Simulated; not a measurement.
# Charge state +1 of Al_Si in SiC (P6_3mc), part 2 of 2

One charge state (+1) of a substitutional impurity in SiC (P6_3mc), run in a cell of 108 host atoms with 1 Si taken out and 1 Al put in.

Plane-wave PAW DFT, r2SCAN and HSE06; relaxation and single points of a defect supercell at fixed charge in a uniform background.

So far: The starting structure; Geometry, r2SCAN.

In doubt: a hybrid run on one k-point, which bears on gaps, levels and energies.

## Step 3: Relaxing the atoms, HSE06

Level of this step: plane-wave PAW DFT, HSE06; relaxation of all atoms of a supercell at fixed charge in a uniform background; PAW set soft_1.

A change of functional changes the forces, most of all where a carrier localises, so the structure is relaxed again under HSE06.

Input file qp1.hrelax/input.yaml:

```yaml
crystal:
  checkpoint: "../qp1.relax.run"
  host: checkpoint
total_charge: 1
basis:
  ecutwfc: 420
  xc_grid: 2
hamiltonian:
  xc: hse06
  pseudopotentials: { kind: paw, paw: { folder: soft_1 } }
kpoints:
  mp_grid: { grid: [1, 1, 1], shift: [0.25, 0.25, 0.25] }
scf:
  occupations: { method: fixed }
  max_iter: 60
output:
  forces: true
  charged_corrections:
    epsilon: [7.09, 7.09, 7.35]
    static_epsilon: [10.43, 10.43, 10.95]
    defect_position: [0.666667, 0.666667, 0.499722]
relax:
  f_tol: 0.03
  max_steps: 40
  escape_saddle: false
checkpoint:
  write: "../qp1.hrelax.run"
  compress: false
  write_wavefunctions: true
  write_every: 100000
```

Launch:

```
$ dft run input.yaml --threads 8 --pin off --max-ram 18841MiB --backend cpu --events-out ev --progress --plain --runs-dir out
```

Numbers of over 12 decimals in the logs are rounded to 6 here.

Output:

```text
[...]
Warning: kpoints.mp_grid.shift: disabling space-group detection — at a shift other than 0 and half a step a hybrid functional's run that is held to the crystal's symmetry can end above its lowest state, and by default nothing tells of it, so the full k-mesh [...]
crystal.checkpoint: the structure is that of <dir>, a `relax` run, at its step 6: its result, under r2scan at a charge of 1 e; 108 atoms read, 0 with a starting moment; this deck's functional is hse06; no density is read with it (checkpoint.read); [...]
exact exchange: scf.exx.singularity resolves to wigner_seitz, which cuts the screened interaction at the faces of the exchange supercell's Wigner-Seitz cell, so that each pair interacts once, at the shortest of its separations (the periodic images that this [...]
[...]
davidson cushion auto → on  (no smearing: the cushion is to keep the highest requested band from converging to the state above it; pin scf.eigensolver.cushion to override)
Crystal: 108 atoms, lattice volume = 1116.095 Å³
Basis set: ecut = 420 eV, 21747 PW (Γ), exchange–correlation on 128×128×216 points (8 copies of the dense FFT grid, shifted against one another)
Bands: 323, of which v1, the nominal top of the filled ones, is band 215 counted from 1 (214 counted from 0)
Symmetry: 1 space group operations
k-points: 1
[...]
SCF iter   1: F=—  HF=-47899.441692 eV  |F-HF|=—  |Δ(HF+E_count)|=         —  Δρ=1.37e-1  dr2=2.60e2  ethr=1.00e-1  ⟨swp⟩=6.0  Hψ=1280  notcnv=0
[...]
SCF iter  17: F=-47819.988680 eV  HF=-47819.988680 eV  |F-HF|=2.85e-8  |Δ(HF+E_count)|=   1.09e-7  Δρ=2.96e-6  dr2=8.24e-8  ethr=9.03e-11  ⟨swp⟩=5.0  Hψ=896  notcnv=0
SCF 1 converged in 17 iterations: F = -47819.988680 eV  dr2 = 8.24e-8
[...]
Exchange kernel: α = 0.2500, screened, ω = 0.2079 Å⁻¹, Wigner–Seitz truncation, v(0) = 889.3180 eV·Å³, q-mesh 1×1×1, nearest image of the exchange supercell L = 9.24 Å, pair-density grid 40×40×72, without the augmentation charges, whose exchange is taken in [...]
Frozen-core exchange: fock
[...]
SCF iter  13: F=-47853.630881 eV  HF=-47853.630891 eV  |F-HF|=1.05e-5  |Δ(HF+E_count)|=   2.08e-5  Δρ=1.96e-5  dr2=1.85e-5  ethr=8.93e-9  ⟨swp⟩=5.0  Hψ=1013  notcnv=0
SCF 2 stopped early in 13 iterations: F = -47853.630881 eV  dr2 = 1.85e-5
  Residual-converged pass: ⟨swp⟩=3.0  Hψ=816  notcnv=0  max |occ|·‖R‖ = 6.2e-6 eV (tolerance 6.7e-6 eV)  dr2=1.86e-5  dr2_onsite=1.12e-7  max |Δocc| = 0.0e0
hybrid outer 1: dexx = +1.402e-1 eV, tail = 7.43e-5 eV
SCF iter   1: F=—  HF=-47853.630145 eV  |F-HF|=—  |Δ(HF+E_count)|=         —  Δρ=1.85e-5  dr2=1.47e-5  ethr=8.64e-8  ⟨swp⟩=4.0  Hψ=734  notcnv=0
[...]
SCF iter   6: F=-47853.630146 eV  HF=-47853.630146 eV  |F-HF|=5.23e-8  |Δ(HF+E_count)|=   4.36e-8  Δρ=2.79e-6  dr2=8.08e-8  ethr=1.60e-10  ⟨swp⟩=9.0  Hψ=865  notcnv=0
SCF 3 converged in 6 iterations: F = -47853.630146 eV  dr2 = 8.08e-8
[...]
hybrid outer 2: dexx = +4.778e-6 eV, tail = 1.68e-7 eV, Δε = 9.60e-4 eV (about 6.08e-5 eV left of the loop's levels), ΔF = 6.39e-3 eV/Å (tail 8.37e-4)
WARN: the filled states extend beyond the cell (their overlap across the Brillouin zone is 0.055, against 0 in a metal and nearly 1 for localised states). With one k-point a hybrid's gap, moments and forces can then be wrong. [...]
relax step   1: F+E_penalty+E_count = -47853.63014620 eV  Δ(F+E_penalty+E_count) = +0.000e0 eV  max|allowed force component| = 1.406e-1 eV/Å  Δτ_max = 0.0000 Å  (36 SCF iters, accepted)
[...]
relax step   2: F+E_penalty+E_count = -47853.63359096 eV  Δ(F+E_penalty+E_count) = -3.445e-3 eV  max|allowed force component| = 9.552e-2 eV/Å  Δτ_max = 0.0052 Å  (15 SCF iters, dr2 threshold 1.24e-6 eV, accepted)
relax step   3: F+E_penalty+E_count = -47853.63751168 eV  Δ(F+E_penalty+E_count) = -3.921e-3 eV  max|allowed force component| = 7.728e-2 eV/Å  Δτ_max = 0.0096 Å  (17 SCF iters, accepted)
relax step   4: F+E_penalty+E_count = -47853.63870678 eV  Δ(F+E_penalty+E_count) = -1.195e-3 eV  max|allowed force component| = 4.936e-2 eV/Å  Δτ_max = 0.0071 Å  (13 SCF iters, dr2 threshold 2.76e-6 eV, accepted)
relax step   5: F+E_penalty+E_count = -47853.63938074 eV  Δ(F+E_penalty+E_count) = -6.740e-4 eV  max|allowed force component| = 1.546e-2 eV/Å  Δτ_max = 0.0061 Å  (14 SCF iters, dr2 threshold 9.94e-7 eV, accepted)
[...]
relax step   6: F+E_penalty+E_count = -47853.63938080 eV  Δ(F+E_penalty+E_count) = -6.264e-8 eV  max|allowed force component| = 1.537e-2 eV/Å  Δτ_max = 0.0000 Å  (5 SCF iters, accepted)
hybrid SCF converged: 2 outer / 5 inner (+0 warm-up), last move |dexx| = 2.83e-10 eV, tail = 1.30e-8 eV
Stability not checked: this state was not tested for a lower state beside it, because the functional holds exact exchange (a hybrid, or Hartree-Fock), whose exchange loop this test does not read (fock_operator; see scf.lower_state_search)
Free energy (F): -47853.639381 eV
[...]
Internal energy: -47853.639381 eV  (E = F + TS)
E sigma→0 (E₀):  -47853.639381 eV
Fermi energy:    8.547509 eV
[...]
--- Forces (eV/Å), atoms counted from 1 ---
  atom   1  Si     0.00063065    -0.00039636    -0.00101358
  atom   2  Si    -0.00474621     0.00323114     0.00182887
  [... 2 atoms left out ...]
  atom   5  Si    -0.00013049    -0.00650085    -0.00351312
  [... 23 atoms left out ...]
  atom  29  Si    -0.00799427    -0.00154750    -0.00493410
  [... 23 atoms left out ...]
  atom  53  Si     0.00227470     0.00419590    -0.00149510
  [... 5 atoms left out ...]
  atom  59  C      0.00085087     0.00242252     0.00984658
  [... 3 atoms left out ...]
  atom  63  Si    -0.00542900     0.00346742    -0.00384734
  [... 7 atoms left out ...]
  atom  71  C      0.01537248    -0.00740762     0.00985749
  [... 17 atoms left out ...]
  atom  89  Si     0.00087511     0.00838328    -0.00508107
  [... 11 atoms left out ...]
  atom 101  Al    -0.00992095     0.00348108     0.00091785
  [... 2 atoms left out ...]
  atom 104  C      0.01061868    -0.00330446     0.00330701
  [... 2 atoms left out ...]
  atom 107  C     -0.00160540    -0.00243096     0.00934300
  [... 1 atom left out ...]
  max |Σ_I F_I| component: 2.01e-4 eV/Å
[...]
--- Band table (eV) ---
[...]
guard bands above this table: 30 of the run's 323 bands. The solve was not asked for them (output.publish_guard_bands: true or output.eigenvalues: true publishes all)
--- Relaxed structure (6 steps of the walk, 6 accepted, 0 SCFs on fresh bases) ---
  F+E_penalty+E_count = -47853.63938080 eV   max|allowed force component| = 1.537e-2 eV/Å
  atoms:
    - { symbol: Si, position: [0.112108, 0.221044, 0.833054] }
    - { symbol: Si, position: [0.221413, 0.113220, 0.332594] }
    [... 2 atoms left out ...]
    - { symbol: Si, position: [0.000180, 0.000327, 0.499596] }
    [... 23 atoms left out ...]
    - { symbol: Si, position: [-0.001658, 0.667180, 0.499300] }
    [... 23 atoms left out ...]
    - { symbol: Si, position: [0.333496, 0.333345, 0.499747] }
    [... 5 atoms left out ...]
    - { symbol: C, position: [0.549165, 0.436908, 0.543636] }
    [... 3 atoms left out ...]
    - { symbol: Si, position: [0.556734, 0.776172, 0.666852] }
    [... 7 atoms left out ...]
    - { symbol: C, position: [0.547166, 0.786442, 0.543525] }
    [... 17 atoms left out ...]
    - { symbol: Si, position: [0.665137, 0.334537, 0.499592] }
    [... 11 atoms left out ...]
    - { symbol: Al, position: [0.667369, 0.665328, 0.498457] }
    [... 2 atoms left out ...]
    - { symbol: C, position: [0.665061, 0.670102, 0.367947] }
    [... 2 atoms left out ...]
    - { symbol: C, position: [0.897808, 0.784843, 0.543674] }
    [... 1 atom left out ...]
```

The job ended after 21 min (8 threads of Arm Neoverse V2, shared host; peak memory 3.6 GiB; 2.6 h of CPU time).

Step by step:

| step | energy less that of the first step (eV) | largest force component (eV/Å) |
| --- | --- | --- |
| 1 | 0.0000 | 0.1406 |
| 2 | -0.0034 | 0.0955 |
| 3 | -0.0074 | 0.0773 |
| 4 | -0.0086 | 0.0494 |
| 5 | -0.0092 | 0.0155 |
| 6 | -0.0092 | 0.0154 |

The atoms that moved most (Å):

| atom | dx | dy | dz | length |
| --- | --- | --- | --- | --- |
| Al101 | 0.018 | -0.010 | -0.011 | 0.023 |
| C71 | -0.017 | 0.010 | 0.008 | 0.022 |
| Si65 | 0.001 | -0.012 | -0.012 | 0.017 |
| Si77 | 0.010 | 0.007 | -0.011 | 0.016 |
| Si63 | 0.007 | -0.005 | 0.010 | 0.013 |
| Si29 | 0.004 | -0.008 | -0.006 | 0.010 |
| Si89 | 0.008 | 0.001 | -0.006 | 0.010 |
| Si62 | 0.000 | 0.000 | -0.010 | 0.010 |

The largest force component ends at 0.0154 eV/Å, within the tolerance of 0.03 eV/Å. The energy fell by 0.01 eV.

Neighbours of Al101 at the end:

| atom | distance (Å) |
| --- | --- |
| C59 | 1.951 |
| C107 | 1.966 |
| C104 | 1.973 |
| C71 | 2.047 |
| Si89 | 3.045 |
| Si29 | 3.048 |
| Si50 | 3.061 |
| Si98 | 3.070 |
| Si53 | 3.075 |
| Si5 | 3.084 |
| Si63 | 3.100 |
| Si51 | 3.104 |
| Si65 | 3.106 |
| Si99 | 3.108 |
| Si62 | 3.110 |
| Si77 | 3.114 |

## Step 4: Single point

This run also reports how far each state near the gap is spread.

Input file qp1.hybq/input.yaml:

```yaml
crystal:
  checkpoint: "../qp1.hrelax.run"
  host: checkpoint
total_charge: 1
basis:
  ecutwfc: 420
  xc_grid: 2
hamiltonian:
  xc: hse06
  pseudopotentials: { kind: paw, paw: { folder: soft_1 } }
kpoints:
  mp_grid: { grid: [1, 1, 1], shift: [0.25, 0.25, 0.25] }
scf:
  occupations: { method: fixed }
  max_iter: 60
output:
  forces: true
  charged_corrections:
    epsilon: [7.09, 7.09, 7.35]
    static_epsilon: [10.43, 10.43, 10.95]
    defect_position: [0.666667, 0.666667, 0.499722]
  eigenvalues: true
  eigenstates: { localisation: true }
  populations: true
checkpoint:
  read: "../qp1.hrelax.run"
  write: "../qp1.hybq.run"
  compress: false
  write_wavefunctions: false
  write_every: 100000
```

Output:

```text
[...]
Crystal: 108 atoms, lattice volume = 1116.095 Å³
Basis set: ecut = 420 eV, 21747 PW (Γ), exchange–correlation on 128×128×216 points (8 copies of the dense FFT grid, shifted against one another)
Bands: 323, of which v1, the nominal top of the filled ones, is band 215 counted from 1 (214 counted from 0)
Symmetry: 1 space group operations
k-points: 1
[...]
Stability of the state it starts from, as read at its close in the unpolarized treatment: not read, because the functional holds exact exchange (a hybrid, or Hartree-Fock), whose exchange loop this test does not read (fock_operator)
[...]
Frozen-core exchange: fock
[...]
SCF iter   2: F=-47853.639381 eV  HF=-47853.639381 eV  |F-HF|=2.80e-8  |Δ(HF+E_count)|=   2.50e-9  Δρ=6.58e-7  dr2=2.91e-8  ethr=1.62e-12 (applied; sched 1.00e-12)  ⟨swp⟩=6.0  Hψ=927  notcnv=0
SCF 1 converged in 2 iterations: F = -47853.639381 eV  dr2 = 2.91e-8
[...]
atom 101  Al    -0.00988450     0.00345748     0.00085573
[...]
atom 104  C      0.01062421    -0.00330898     0.00338281
[...]
atom 107  C     -0.00160736    -0.00241315     0.00937660
  [... 1 atom left out ...]
  max |Σ_I F_I| component: 2.87e-5 eV/Å
[...]
F Makov-Payne    = n/a  (the rows are of the electrons' constant alone; dft place-levels tells what screens the charge)
[...]
--- Band table (eV) ---
[...]
--- Löwdin populations: 108 sites ---
  site symbol       q [e]
     0     Si      2.9521
     1     Si      2.9512
[...]
4     Si      2.9566
[...]
28     Si      2.9589
[...]
52     Si      2.9568
[...]
58      C      5.0036
[...]
62     Si      2.9665
[...]
70      C      4.9059
  [... 17 atoms left out ...]
    88     Si      2.9580
  [... 11 atoms left out ...]
   100     Al      2.1161
  [... 2 atoms left out ...]
   103      C      4.9905
  [... 2 atoms left out ...]
   106      C      4.9872
  [... 1 atom left out ...]
  spilling = 0.009830 (of n_electrons = 430.000000)
[key lines of the parts left out:]
Free energy (F): -47853.639381 eV
Fermi energy:    8.547508 eV
```

The job ended after 2.8 min (8 threads; peak memory 3.8 GiB).

The column dr2 measures how far the density is from self-consistency, as an energy; F and HF (Harris–Foulkes) agree once it is small.

States next to the filling edge at the first k-point, on the run's own zero (eigenstates.tsv). The participation number counts the atoms that a state is spread over, of 108; bands count from 0.

| spin | band | energy (eV) | occupation | participation | largest share on | share |
| --- | --- | --- | --- | --- | --- | --- |
| both | 209 | 8.079 | 2.00 | 75.7 | C59 | 0.04 |
| both | 210 | 8.157 | 2.00 | 60.7 | C8 | 0.04 |
| both | 211 | 8.264 | 2.00 | 59.0 | C71 | 0.04 |
| both | 212 | 8.357 | 2.00 | 74.1 | C43 | 0.03 |
| both | 213 | 8.428 | 2.00 | 65.7 | C104 | 0.05 |
| both | 214 | 8.547 | 2.00 | 55.3 | C59 | 0.05 |
| both | 215 | 8.910 | 0.00 | 35.5 | C71 | 0.11 |
| both | 216 | 12.297 | 0.00 | 100.7 | Si63 | 0.02 |
| both | 217 | 12.309 | 0.00 | 100.5 | Si52 | 0.02 |
| both | 218 | 12.597 | 0.00 | 96.6 | Si4 | 0.02 |
| both | 219 | 12.605 | 0.00 | 96.3 | Si87 | 0.02 |

Under HSE06 at one point at (¼, ¼, ¼), the highest filled state is spread over 55 of 108 atoms, and the lowest empty one, 0.36 eV above it, is spread over 36 of 108 atoms.

Valence electrons by atom (Löwdin), nearest atoms first, with the excess over far atoms of the same element, which can also hold differences between inequivalent host sites (the log counts sites from 0):

| atom | distance from the centre (Å) | electrons | excess |
| --- | --- | --- | --- |
| Al101 | 0.03 | 2.116 | - |
| C59 | 1.95 | 5.004 | 0.060 |
| C107 | 1.96 | 4.987 | 0.043 |
| C104 | 1.99 | 4.990 | 0.047 |
| C71 | 2.03 | 4.906 | -0.038 |
| Si89 | 3.06 | 2.958 | -0.002 |
| Si29 | 3.06 | 2.959 | -0.001 |
| Si63 | 3.08 | 2.967 | 0.007 |

## Step 5: Results

```
charge                                                                 : +1
total moment                                                           : none, the run has no spin polarisation
energy over the lowest state of this charge, uncorrected               : 0.06 eV
energy gained in the first finished relaxation of this state as set up : 4.00 eV, from the randomly displaced start
largest displacement from the ideal sites (HSE06)                      : 0.15 Å, counted against the far atoms
neighbours of Al101 (HSE06)                                            : C 1.95, C 1.97, C 1.97, C 2.05, Si 3.04, Si 3.05, Si 3.06, Si 3.07, Si 3.08, Si 3.08, Si 3.10, Si 3.10, Si 3.11, Si 3.11 Å
move of Al101 off its site                                             : 0.02 Å
highest filled state at the first k-point                              : spread over 55 of 108 atoms
lowest empty state at the first k-point                                : 0.36 eV above it, spread over 36 of 108 atoms
```

In words: At charge +1 the cell relaxes by 4.00 eV from its start (a figure that depends in part on that start) in its first finished relaxation; after the last one (HSE06) atoms stand up to 0.15 Å from the ideal sites; at the first k-point the highest filled state is spread over 55 of 108 atoms and the lowest empty one lies 0.36 eV above it. Another run of this charge, with another spin or start, lies 0.06 eV lower under HSE06 at one point at (¼, ¼, ¼), a margin that sampling or further relaxation can turn. The energy fell by 4.004 eV from the randomly displaced start; against the sites as typed, C71 ends farthest off, by 0.12 Å, once the mean shift is taken out. Under HSE06, from the first step to the last the energy fell by 0.009 eV, and the largest move was 0.023 Å (Al101). Limits: one k-point off the zone centre stands for the whole zone.

[Logs are printed without paths, hosts, clocks, repeated set-up lines and the standing remarks that a program may print on its own settings, such as how far it seeks lower states.]

[Hosts, paths, dates, database ids (printed as entryN), source tags and the programs' standing remarks are cut or masked in the printed files.]

[A defect's name tells the site on which it was built; relaxed atoms can leave that site.]

[For some hosts the program warned that the k-mesh of the response run may be too coarse for force constants and the static dielectric constant; such warnings are not shown here.]
